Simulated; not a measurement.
**PbSe (Clausthalite, Fm-3m): zone-centre modes against carrier density**

Aim: how far do free carriers move the optical modes of PbSe (Clausthalite, Fm-3m)?

Main program and level: unnamed code; DFT LDA, scalar-relativistic, plane waves, PAW; PAW set soft_1.

## (1) The structure

The structure is cubic, space group Fm-3m (No. 225). The conventional cell has a = 6.121 Å, b = 6.121 Å, c = 6.121 Å, α = 90.00°, β = 90.00°, γ = 90.00°. Se has 6 Pb at 3.06 Å nearest. Nearest to Pb lie 6 Se at 3.06 Å. Farther neighbours and most contacts between anions are not listed.

## (2) Relaxation

The cell and atoms are relaxed, since residual forces and stress would shift the frequencies.

The input, input.yaml:

```yaml
crystal:
  lattice:
    - [0.0, 3.06065, 3.06065]
    - [3.06065, 0.0, 3.06065]
    - [3.06065, 3.06065, 0.0]
  atoms:
    - { symbol: Se, position: [0.5, 0.5, 0.5] }
    - { symbol: Pb, position: [0.0, 0.0, 0.0] }
kpoints:
  mp_grid: { grid: [10, 10, 10] }
hamiltonian:
  xc: lda
  pseudopotentials: { kind: paw, paw: { folder: soft_1 }, xc_functional: pbe }
scf:
  occupations: { method: gaussian, width: 0.01 }
output:
  forces: true
  stress: true
  eigenvalues: true
  write_density: true
  write_potential: true
  elf: true
  volumetric_format: npy
relax:
  adjacent_minimum: "off"
  f_tol: 0.005
  max_steps: 80
  cell: { stress_tol: 0.05 }
```

Launch:

```
dft run input.yaml --threads 4 --pin off --max-ram 16384MiB --backend cpu --events-out ev --progress --plain --runs-dir out
```

Numbers of over 12 decimals in the logs are rounded to 6 here.

What it wrote:

```text
Engine: dft, aarch64-unknown-linux-gnu
Pseudopotentials: kind: paw
Pseudopotential: Se, paw, valence charge 16, recommended cutoff 420 eV (normal), soft_1/Se.paw
Pseudopotential: Pb, paw, valence charge 14, recommended cutoff 420 eV (normal), soft_1/Pb.paw
Functional definition: SPW92
  exchange = slater_x
  correlation = pw_c
Crystal: 2 atoms, lattice volume = 57.342 Å³
Basis set: ecut = 420 eV, 1139 PW (Γ)
Bands: 19, of which v1, the nominal top of the filled ones, is band 15 counted from 1 (14 counted from 0)
Symmetry: 48 space group operations
Space group: Fm-3m (ITA 225), of the structure as read, at distance tolerance 3.9e-5 Å
k-points: 47 of 1000
Non-local potential: Se, projectors of the file, l = 0: 2, l = 1: 2, l = 2: 3, l = 3: 1
Non-local potential: Pb, projectors of the file, l = 0: 2, l = 1: 2, l = 2: 2, l = 3: 1
PAW form: soft (Blöchl's): semilocal exchange-correlation on the pseudo side does not see the compensation charge
PAW frozen core: Se, regenerated for the run's functional, and the local potential with it (the file was generated under x = pbe(κ = 0.804, μ = 0.219515), c = pbe(β = 0.066725))
PAW frozen core: Pb, regenerated for the run's functional, and the local potential with it (the file was generated under x = pbe(κ = 0.804, μ = 0.219515), c = pbe(β = 0.066725))
PAW one-centre angular grid: Se, 590 points (default); XC on 64 Gauss nodes
PAW one-centre angular grid: Pb, 590 points (default); XC on 64 Gauss nodes
Initial density: superposition of atomic densities (chi_scale 0.1, normalization cell, long waves kept (reshape's long-wave potential 0.00 eV rms))
Initial wavefunctions: pseudopotential atomic-orbital guess
Functional: x = slater, c = lda
SCF iter   1: F=—  HF=-16988.541381 eV  |F-HF|=—  |Δ(HF+E_count)|=         —  Δρ=2.02e-2  dr2=3.73e-1  ethr=3.10e-3  ⟨swp⟩=6.9  Hψ=4477  notcnv=0
preconditioner: auto → none  [insulator: Δε(μ)=0.396 eV  Ē_g=15.143 eV  σ=0.010 eV  W_gap=1.00  n_scr=14 (ndim 8)  ℏωp=21.9 eV  f_vac=0.000  D(μ)=0.00/eV (n_scr^D=0)  ε∞_Penn≈3.1]
SCF iter   2: F=—  HF=-16988.459046 eV  |F-HF|=—  |Δ(HF+E_count)|=   8.23e-2  Δρ=9.71e-3  dr2=8.27e-2  ethr=1.24e-3  ⟨swp⟩=2.0  Hψ=1438  notcnv=0
SCF iter   3: F=—  HF=-16988.437164 eV  |F-HF|=—  |Δ(HF+E_count)|=   2.19e-2  Δρ=9.03e-4  dr2=3.10e-4  ethr=2.76e-4  ⟨swp⟩=2.5  Hψ=1257  notcnv=0
SCF iter   4: F=—  HF=-16988.436966 eV  |F-HF|=—  |Δ(HF+E_count)|=   1.98e-4  Δρ=2.96e-4  dr2=1.93e-5  ethr=1.03e-6  ⟨swp⟩=2.0  Hψ=2034  notcnv=0
SCF iter   5: F=—  HF=-16988.436966 eV  |F-HF|=—  |Δ(HF+E_count)|=   6.59e-7  Δρ=8.78e-5  dr2=2.52e-6  ethr=6.45e-8  ⟨swp⟩=2.0  Hψ=1598  notcnv=0
SCF iter   6: F=-16988.436965 eV  HF=-16988.436965 eV  |F-HF|=2.28e-8  |Δ(HF+E_count)|=   4.07e-7  Δρ=1.97e-5  dr2=6.30e-8  ethr=3.33e-10  ⟨swp⟩=8.0  Hψ=6532  notcnv=0
SCF 1 converged in 6 iterations: F = -16988.436965 eV  dr2 = 6.30e-8
  greatest PAW one-centre occupation: 1.000 electrons in one spin orbital (limit 2), on the Se atom at site 0 (counted from 0), in its partial waves of l = 2
relax step   1: F+E_penalty+E_count = -16988.43696518 eV  Δ(F+E_penalty+E_count) = +0.000e0 eV  max|allowed force component| = 2.498e-30 eV/Å  Δτ_max = 0.0000 Å  P = -2.100 GPa  Ω = 57.342 Å³  (6 SCF iters, dr2 threshold 1.00e-7 eV, accepted)
Crystal: 2 atoms, lattice volume = 53.999 Å³
Basis set: ecut = 420 eV, 1067 PW (Γ)
Initial density: handed on by an earlier stage of this run
Initial wavefunctions: those handed on with the density
iter 1 solved again at ethr=4.56e-6 eV; its pass at ethr=3.10e-3 eV (dr2=1.37e-3 eV) is discarded
SCF iter   1: F=—  HF=-16988.448492 eV  |F-HF|=—  |Δ(HF+E_count)|=         —  Δρ=1.33e-3  dr2=1.29e-3  ethr=4.56e-6  ⟨swp⟩=2.5  Hψ=6004  notcnv=0
preconditioner: auto → none  [insulator: Δε(μ)=0.017 eV  Ē_g=15.415 eV  σ=0.010 eV  W_gap=0.77  n_scr=14 (ndim 8)  ℏωp=22.6 eV  f_vac=0.009  D(μ)=0.44/eV (n_scr^D=0)  ε∞_Penn≈3.1]
SCF iter   2: F=—  HF=-16988.448199 eV  |F-HF|=—  |Δ(HF+E_count)|=   2.93e-4  Δρ=6.54e-4  dr2=2.88e-4  ethr=4.31e-6  ⟨swp⟩=2.0  Hψ=1108  notcnv=0
SCF iter   3: F=—  HF=-16988.448137 eV  |F-HF|=—  |Δ(HF+E_count)|=   6.20e-5  Δρ=9.21e-5  dr2=2.66e-6  ethr=9.59e-7  ⟨swp⟩=2.0  Hψ=1265  notcnv=0
SCF iter   4: F=—  HF=-16988.448138 eV  |F-HF|=—  |Δ(HF+E_count)|=   9.28e-7  Δρ=3.11e-5  dr2=1.72e-7  ethr=8.88e-9  ⟨swp⟩=2.0  Hψ=1598  notcnv=0
iter 5 did not close the SCF: its close was put off for the readings that it lacked (scf_convergence_deferred on its scf_iter line)
SCF iter   5: F=-16988.448138 eV  HF=-16988.448138 eV  |F-HF|=3.81e-9  |Δ(HF+E_count)|=   2.05e-8  Δρ=3.08e-6  dr2=2.77e-9  ethr=5.72e-10  ⟨swp⟩=2.0  Hψ=1593  notcnv=0
SCF iter   6: F=-16988.448138 eV  HF=-16988.448138 eV  |F-HF|=2.44e-10  |Δ(HF+E_count)|=   2.06e-9  Δρ=8.14e-7  dr2=3.62e-10  ethr=9.25e-12  ⟨swp⟩=5.0  Hψ=4930  notcnv=0
SCF 2 converged in 6 iterations: F = -16988.448138 eV  dr2 = 3.62e-10
relax step   2: F+E_penalty+E_count = -16988.44813767 eV  Δ(F+E_penalty+E_count) = -1.117e-2 eV  max|allowed force component| = 2.432e-30 eV/Å  Δτ_max = 0.0000 Å  P = +1.199 GPa  Ω = 53.999 Å³  energy of the carried Pulay correction = +5.148e-4 eV  (6 SCF iters, dr2 threshold 2.00e-7 eV, accepted)
Crystal: 2 atoms, lattice volume = 55.168 Å³
iter 1 solved again at ethr=8.09e-7 eV; its pass at ethr=3.10e-3 eV (dr2=2.43e-4 eV) is discarded
SCF iter   1: F=—  HF=-16988.452308 eV  |F-HF|=—  |Δ(HF+E_count)|=         —  Δρ=5.00e-4  dr2=1.90e-4  ethr=8.09e-7  ⟨swp⟩=2.5  Hψ=6151  notcnv=0
preconditioner: auto → none  [insulator: Δε(μ)=0.059 eV  Ē_g=15.321 eV  σ=0.010 eV  W_gap=1.00  n_scr=14 (ndim 8)  ℏωp=22.4 eV  f_vac=0.016  D(μ)=0.00/eV (n_scr^D=0)  ε∞_Penn≈3.1]
SCF iter   2: F=—  HF=-16988.452265 eV  |F-HF|=—  |Δ(HF+E_count)|=   4.30e-5  Δρ=2.44e-4  dr2=3.25e-5  ethr=6.34e-7  ⟨swp⟩=2.0  Hψ=1240  notcnv=0
SCF iter   3: F=—  HF=-16988.452261 eV  |F-HF|=—  |Δ(HF+E_count)|=   4.26e-6  Δρ=1.05e-4  dr2=6.91e-6  ethr=1.08e-7  ⟨swp⟩=2.9  Hψ=1590  notcnv=0
SCF iter   4: F=-16988.452260 eV  HF=-16988.452260 eV  |F-HF|=4.15e-10  |Δ(HF+E_count)|=   8.38e-7  Δρ=1.61e-5  dr2=5.74e-8  ethr=6.67e-10  ⟨swp⟩=8.3  Hψ=7037  notcnv=0
SCF 3 converged in 4 iterations: F = -16988.452260 eV  dr2 = 5.74e-8
relax step   3: F+E_penalty+E_count = -16988.45225967 eV  Δ(F+E_penalty+E_count) = -4.122e-3 eV  max|allowed force component| = 6.837e-30 eV/Å  Δτ_max = 0.0000 Å  P = -0.031 GPa  Ω = 55.168 Å³  energy of the carried Pulay correction = +3.297e-4 eV  (4 SCF iters, dr2 threshold 2.00e-7 eV, accepted)
Initial wavefunctions: pseudopotential atomic-orbital guess (no wavefunctions were taken with the density)
iter 1 solved again at ethr=5.82e-8 eV; its pass at ethr=3.10e-3 eV (dr2=1.74e-5 eV) is discarded
SCF iter   1: F=—  HF=-16988.451941 eV  |F-HF|=—  |Δ(HF+E_count)|=         —  Δρ=4.30e-5  dr2=1.65e-7  ethr=5.82e-8  ⟨swp⟩=3.5  Hψ=7320  notcnv=0
preconditioner: auto → none  [insulator: Δε(μ)=0.058 eV  Ē_g=15.325 eV  σ=0.010 eV  W_gap=1.00  n_scr=14 (ndim 8)  ℏωp=22.4 eV  f_vac=0.016  D(μ)=0.00/eV (n_scr^D=0)  ε∞_Penn≈3.1]
SCF iter   2: F=—  HF=-16988.451942 eV  |F-HF|=—  |Δ(HF+E_count)|=   4.51e-7  Δρ=2.13e-5  dr2=3.99e-8  ethr=5.49e-10  ⟨swp⟩=2.0  Hψ=1595  notcnv=0
SCF iter   3: F=—  HF=-16988.451942 eV  |F-HF|=—  |Δ(HF+E_count)|=   3.04e-8  Δρ=4.88e-6  dr2=8.12e-9  ethr=1.33e-10  ⟨swp⟩=2.1  Hψ=1113  notcnv=0
SCF iter   4: F=—  HF=-16988.451942 eV  |F-HF|=—  |Δ(HF+E_count)|=  6.26e-10  Δρ=1.29e-6  dr2=1.03e-9  ethr=2.71e-11  ⟨swp⟩=2.9  Hψ=1544  notcnv=0
SCF iter   5: F=-16988.451942 eV  HF=-16988.451942 eV  |F-HF|=1.09e-11  |Δ(HF+E_count)|=  3.13e-10  Δρ=2.67e-7  dr2=1.83e-11  ethr=1.00e-12  ⟨swp⟩=4.9  Hψ=4870  notcnv=0
SCF 4 converged in 5 iterations: F = -16988.451942 eV  dr2 = 1.83e-11
relax step   4: F+E_penalty+E_count = -16988.45194164 eV  Δ(F+E_penalty+E_count) = +3.180e-4 eV  max|allowed force component| = 3.681e-30 eV/Å  Δτ_max = 0.0000 Å  P = -0.033 GPa  Ω = 55.168 Å³  stress off target by 3.27e-2 GPa  SCF on the basis re-selected at this cell (its energy is not comparable with the rows above)  (5 SCF iters)
basis re-selected at this cell: Δ(F+E_penalty+E_count) = +3.180e-4 eV, ΔP = -0.001 GPa vs the last step (what re-selecting the basis moved, of the pressure what is left beyond the Pulay correction that the steps carried, after the strain that the cell walked since its last selection, with what the two solves' SCF thresholds leave and, on support functions, any second-order correction that the steps lacked; it is no m [...]
SCF converged after 5 iterations
Free energy (F): -16988.451942 eV
Harris-Foulkes:  -16988.451942 eV  (|F-HF|=1.09e-11)
Internal energy: -16988.451942 eV  (E = F + TS)
E sigma→0 (E₀):  -16988.451942 eV
Fermi energy:    9.288012 eV
--- Per-component energies (eV) ---
  E_band       = -423.557699
  E_kinetic    = 404.605410
  E_local      = -3666.318102  (includes V_loc(G=0)·N_el)
  E_nonlocal   = -40.968611
  E_hartree    = 1786.495444
  E_xc         = -290.401986
  E_vxc        = -230.887853  (∫ρ·V_xc dr)
  E_paw        = -12133.242461  (= ΣΔE_a)
  E_vpaw       = -462.978955  (= ΣTr[D̂ρ^β])
  E_aug_tail   = -0.000354  (compensation charges beyond the density's cutoff)
  E_ewald      = -3050.761018
  E_core_change = 2.139736  (= ΣΔE_core)
  E_smearing   = -0.000000  (= −TS)
  E_closure    = -0.000000  (closes the sum)
  Σ components = -16988.451942   (vs F -16988.451942, Δ=0.00e0)
--- Forces (eV/Å), atoms counted from 1 ---
  atom   1  Se     0.00000000    -0.00000000     0.00000000
  atom   2  Pb     0.00000000     0.00000000     0.00000000
  max |Σ_I F_I| component: 1.16e-29 eV/Å
--- Stress (GPa, compression-positive) ---
       -0.032650      -0.000000      -0.000000
       -0.000000      -0.032650      -0.000000
       -0.000000      -0.000000      -0.032650
  P = ⅓ Tr σ = -0.0327 GPa (-0.327 kbar)
--- Band table (eV; the first three rows and the last of 47) ---
  k-point 0: bands = [... 11 lower, 2.8590, 7.2143, 7.2143, 7.2143, 13.9346, 13.9346, 13.9346, 15.6754]
  k-point 1: bands = [... 11 lower, 2.5700, 7.2432, 7.2432, 7.4195, 13.1387, 13.4451, 13.4451, 15.4965]
  k-point 2: bands = [... 11 lower, 1.8774, 7.3292, 7.3292, 7.8706, 11.8747, 12.5163, 12.5163, 15.4695]
  k-point 46: bands = [... 11 lower, 1.0245, 4.4480, 5.0020, 7.9898, 11.4909, 13.7529, 14.5167, 16.2368]
--- Relaxed structure (3 steps of the walk, 3 accepted, 1 SCFs on fresh bases) ---
  F+E_penalty+E_count = -16988.45194164 eV   max|allowed force component| = 3.681e-30 eV/Å   (the final SCF, on the basis selected at the relaxed cell)
  cell:  # Å, volume = 55.1677 Å³
    - [0, 3.021470, 3.021470]
    - [3.021470, 0, 3.021470]
    - [3.021470, 3.021470, 0]
  atoms:
    - { symbol: Se, position: [0.500000, 0.500000, 0.500000] }
    - { symbol: Pb, position: [0, 0, 0] }
```

Elapsed: 3.6 s, on 4 threads of Arm Neoverse V1, shared host; peak memory 0.38 GiB.

Relaxation path:

```tsv
step	energy less that of the first step (eV)	largest force component (eV/Å)	pressure (GPa)	volume (Å³)
1	0.0000	0.0000	-2.10	57.34
2	-0.0112	0.0000	1.20	54.00
3	-0.0153	0.0000	-0.03	55.17
4*	-0.0150	0.0000	-0.03	55.17
```

Relaxation steps marked * repeat the geometry before them on a plane-wave basis chosen anew for their cell, so energy and pressure can jump there.

The run keeps the 48 symmetry operations that it works with, so distortions that break them were not tested.

```tsv
conventional cell, symmetrised	before	after	change
a (Å)	6.121	6.043	-1.3 %
b (Å)	6.121	6.043	-1.3 %
c (Å)	6.121	6.043	-1.3 %
volume (Å³/atom)	28.67	27.58	-3.8 %
```

Final coordinates:

```xyz
2
Lattice="0.0000 3.0215 3.0215 3.0215 0.0000 3.0215 3.0215 3.0215 0.0000" Properties=species:S:1:pos:R:3 pbc="T T T"
Se    3.0215    3.0215    3.0215
Pb    0.0000    0.0000    0.0000
```

Numbers from this step:

| Property | Result |
| --- | --- |
| pressure | -0.03265 GPa |
| volume per atom | 27.58 Å³ |
| gap on the k-mesh | 0.05845 eV |

Valence density in the ac plane of the conventional cell at fractional y = 0.000, with atoms of Se and Pb within 0.2 Å of it. It is the smooth field of the valence electrons, not physical close to the nuclei.

Values in e/Å³, 9 rows by 16 columns, each cell a mean:
```
 5  3  1  0  0  0  1  9 14  3  1  0  0  1  2  4
 1  0  0  0  0  0  0  0  0  0  0  0  0  0  0  1
 0  0  0  0  0  0  0  0  0  0  0  0  0  0  0  0
 5  2  1  0  0  0  1  3  3  2  1  0  0  0  1  3
35  6  1  0  0  1  3  6  7  4  1  0  0  1  2 20
 2  1  0  0  0  0  1  2  2  1  0  0  0  0  1  1
 0  0  0  0  0  0  0  0  0  0  0  0  0  0  0  0
 1  1  0  0  0  0  0  1  1  1  0  0  0  0  1  1
 6  4  1  0  0  0  2 16 27  5  1  0  0  1  2  5
```
Columns run along a (6.0 Å), rows up along c (6.0 Å), edges of the conventional cell, whose origin can differ from the input's. Atoms in or near the plane, at fractional coordinates: Se at (0.50, 0.00), Se at (0.00, 0.50), Pb at (0.00, 0.00), Pb at (0.50, 0.50).

ELF in the ac plane of the conventional cell at fractional y = 0.000, with atoms of Se and Pb within 0.2 Å of it. It is the smooth field of the valence electrons, not physical close to the nuclei.

Values, 9 rows by 16 columns, each cell a mean:
```
0.16 0.32 0.41 0.27 0.37 0.70 0.74 0.53 0.46 0.67 0.76 0.54 0.25 0.35 0.39 0.21
0.35 0.32 0.24 0.14 0.18 0.41 0.58 0.66 0.67 0.63 0.50 0.26 0.12 0.19 0.29 0.34
0.55 0.50 0.38 0.19 0.10 0.16 0.25 0.31 0.32 0.28 0.20 0.11 0.12 0.29 0.45 0.53
0.61 0.72 0.73 0.50 0.23 0.32 0.41 0.31 0.27 0.37 0.39 0.24 0.33 0.67 0.76 0.66
0.21 0.56 0.77 0.58 0.28 0.38 0.34 0.07 0.03 0.21 0.41 0.29 0.41 0.73 0.70 0.33
0.72 0.75 0.70 0.43 0.19 0.29 0.39 0.37 0.35 0.40 0.35 0.21 0.29 0.60 0.74 0.73
0.42 0.37 0.27 0.13 0.08 0.16 0.26 0.32 0.33 0.29 0.21 0.11 0.09 0.21 0.34 0.41
0.38 0.37 0.30 0.17 0.23 0.52 0.69 0.73 0.73 0.71 0.62 0.36 0.16 0.24 0.35 0.38
0.08 0.25 0.41 0.28 0.40 0.72 0.72 0.42 0.31 0.60 0.76 0.57 0.27 0.37 0.37 0.12
```
Columns run along a (6.0 Å), rows up along c (6.0 Å), edges of the conventional cell, whose origin can differ from the input's. Atoms in or near the plane, at fractional coordinates: Se at (0.50, 0.00), Se at (0.00, 0.50), Pb at (0.00, 0.00), Pb at (0.50, 0.50).

Electrostatic potential energy in the ac plane of the conventional cell at fractional y = 0.000, with atoms of Se and Pb within 0.2 Å of it. With pseudopotentials it is smooth inside the atoms' cores, unlike the true potential.

Ten even steps from '0' (-32 eV) to '9' (13 eV), each cell a mean:
```
00279857985798500
01589975556899720
46899997678999875
88999999999999998
99999998889999999
78999986457899987
55799851003799865
96589720000589758
97589710100489659
85699830001689757
56899873125899975
88999988778999998
99999999999999999
78999999889999987
13799986557999852
00389865765898610
10179858995798400
```
Columns run along a (6.0 Å; values clipped at the 3rd and 97th percentile), rows up along c (6.0 Å), edges of the conventional cell, whose origin can differ from the input's. Atoms in or near the plane, at fractional coordinates: Se at (0.50, 0.00), Se at (0.00, 0.50), Pb at (0.00, 0.00), Pb at (0.50, 0.50).

In this step the volume went from 28.67 to 27.58 Å³/atom.

## (3) Tight relaxation

Phonons need small forces and stress, so the relaxation is finished with tight tolerances on 12×12×12 k points.

input.yaml, the sections that differ from step 2:

```yaml
crystal:
  lattice:
    - [0.0, 3.0214696484, 3.0214696484]
    - [3.0214696484, 0.0, 3.0214696484]
    - [3.0214696484, 3.0214696484, 0.0]
  atoms:
    - { symbol: Se, position: [0.5, 0.5, 0.5] }
    - { symbol: Pb, position: [0.0, 0.0, 0.0] }
kpoints:
  mp_grid: { grid: [12, 12, 12] }
relax:
  adjacent_minimum: "off"
  f_tol: 0.001
  max_steps: 60
  cell: { stress_tol: 0.01 }
# hamiltonian, scf, output: as in step 2
```

What it wrote:

```text
[...]
Crystal: 2 atoms, lattice volume = 55.168 Å³
Basis set: ecut = 420 eV, 1067 PW (Γ)
Bands: 19, of which v1, the nominal top of the filled ones, is band 15 counted from 1 (14 counted from 0)
Symmetry: 48 space group operations
[...]
k-points: 72 of 1728
[...]
k-point 71: bands = [... 11 lower, 0.9759, 4.7181, 4.7181, 8.4065, 11.0081, 14.1517, 14.1517, 16.9940]
--- Relaxed structure (3 steps of the walk, 3 accepted, 1 SCFs on fresh bases) ---
[...]
cell:  # Å, volume = 55.1400 Å³
    - [0, 3.020964, 3.020964]
    - [3.020964, 0, 3.020964]
    - [3.020964, 3.020964, 0]
  atoms:
    - { symbol: Se, position: [0.5, 0.5, 0.5] }
    - { symbol: Pb, position: [0, 0, 0] }
[key lines of the parts left out:]
SCF converged after 4 iterations
Free energy (F): -16988.451681 eV
Fermi energy:    9.296223 eV
P = ⅓ Tr σ = -0.0001 GPa (-0.001 kbar)
```

Run time: 4.6 s. Hardware: 4 threads; peak memory 0.4 GiB.

Little changed from the start: no atom moved by 0.005 Å and no cell edge by 0.1 %.

Numbers from this step:

```
pressure          : -8.44e-5 GPa
volume per atom   : 27.57 Å³
gap on the k-mesh : 0.05652 eV
```

ELF in the ac plane of the conventional cell at fractional y = 0.000, with atoms of Se and Pb within 0.2 Å of it. It is the smooth field of the valence electrons, not physical close to the nuclei.

Values, 9 rows by 16 columns, each cell a mean:
```
0.16 0.32 0.41 0.27 0.37 0.70 0.74 0.53 0.46 0.67 0.76 0.54 0.25 0.35 0.39 0.21
0.35 0.32 0.24 0.14 0.18 0.41 0.58 0.66 0.67 0.63 0.50 0.26 0.12 0.19 0.29 0.34
0.55 0.50 0.38 0.19 0.10 0.16 0.25 0.31 0.32 0.28 0.20 0.11 0.12 0.29 0.45 0.53
0.61 0.72 0.73 0.50 0.23 0.32 0.41 0.31 0.27 0.37 0.39 0.24 0.33 0.67 0.76 0.66
0.21 0.56 0.77 0.58 0.28 0.38 0.34 0.07 0.03 0.21 0.41 0.29 0.41 0.73 0.70 0.33
0.72 0.75 0.70 0.43 0.19 0.29 0.39 0.37 0.35 0.40 0.35 0.21 0.29 0.60 0.74 0.73
0.42 0.37 0.27 0.13 0.08 0.16 0.26 0.32 0.33 0.29 0.21 0.11 0.09 0.21 0.34 0.41
0.38 0.37 0.30 0.17 0.23 0.52 0.69 0.73 0.73 0.71 0.62 0.36 0.16 0.24 0.35 0.38
0.08 0.25 0.41 0.28 0.40 0.72 0.72 0.42 0.31 0.60 0.76 0.57 0.27 0.37 0.37 0.12
```
Columns run along a (6.0 Å), rows up along c (6.0 Å), edges of the conventional cell, whose origin can differ from the input's. Atoms in or near the plane, at fractional coordinates: Se at (0.50, 0.00), Se at (0.00, 0.50), Pb at (0.00, 0.00), Pb at (0.50, 0.50).

Valence density in the ac plane of the conventional cell at fractional y = 0.000, with atoms of Se and Pb within 0.2 Å of it. It is the smooth field of the valence electrons, not physical close to the nuclei.

Ten steps, logarithmic in the rise over the least value, from '_' (0 e/Å³) to '@' (45 e/Å³), each cell a mean:
```
++==--..__..::++%%##--..____::==++
==--..______..::==--::..____..::==
::..__________........________..::
__________________________________
__________________________________
....__________..::....________....
--::..______..--====::..____..::--
%%++::..__..--==++++==..____..--##
@@**::..__..--++**++==::____..==%%
**==..____..::==++==--..____..::++
::....______..::----..________..::
..____________......____________..
__________________________________
..______________....____________..
--::..______....::::..________..--
++==::______..==**++::..____..--==
**++--..__..::**@@%%--..____::==++
```
Columns run along a (6.0 Å), rows up along c (6.0 Å), edges of the conventional cell, whose origin can differ from the input's. Atoms in or near the plane, at fractional coordinates: Se at (0.50, 0.00), Se at (0.00, 0.50), Pb at (0.00, 0.00), Pb at (0.50, 0.50).

Electrostatic potential energy in the ac plane of the conventional cell at fractional y = 0.000, with atoms of Se and Pb within 0.2 Å of it. With pseudopotentials it is smooth inside the atoms' cores, unlike the true potential.

Values in eV, 9 rows by 16 columns, each cell a mean:
```
-31 -30 -12   6  10   5  -7   0   3  -5  -1   9   9  -2 -25 -31
 -5   1   7  11  12  11   8   4   3   6  10  12  12   9   4  -3
  7   9  11  12  12  11   8   4   3   6   9  11  12  12  10   8
 -2  -6   2  10  10   2 -18 -29 -30 -25  -7   7  11   7  -4  -4
 12   0  -5   8   8  -7 -31 -29 -27 -32 -20   4   9   2  -7  10
 -5  -3   6  11  10   5 -10 -22 -24 -17  -1   9  11   9   0  -5
  8  10  11  12  12  11  10   8   7   9  11  12  12  12  10   9
-15  -8   4  10  12  10   5  -1  -2   2   9  12  11   7  -2 -13
-29 -32 -17   5   9   3  -7   6   9  -3  -4   8   8  -5 -29 -30
```
Columns run along a (6.0 Å; values clipped at the 3rd and 97th percentile), rows up along c (6.0 Å), edges of the conventional cell, whose origin can differ from the input's. Atoms in or near the plane, at fractional coordinates: Se at (0.50, 0.00), Se at (0.00, 0.50), Pb at (0.00, 0.00), Pb at (0.50, 0.50).

The forces vanish by symmetry and the pressure is 0.000 GPa, within the tolerances set. The cell now holds 27.57 Å³/atom.

[end of part 1 of 2]

[Logs are printed without paths, hosts, clocks, repeated set-up lines and the standing remarks that a program may print on its own settings, such as how far it seeks lower states.]

[Hosts, paths, dates, database ids (printed as entryN), source tags and the programs' standing remarks are cut or masked in the printed files.]
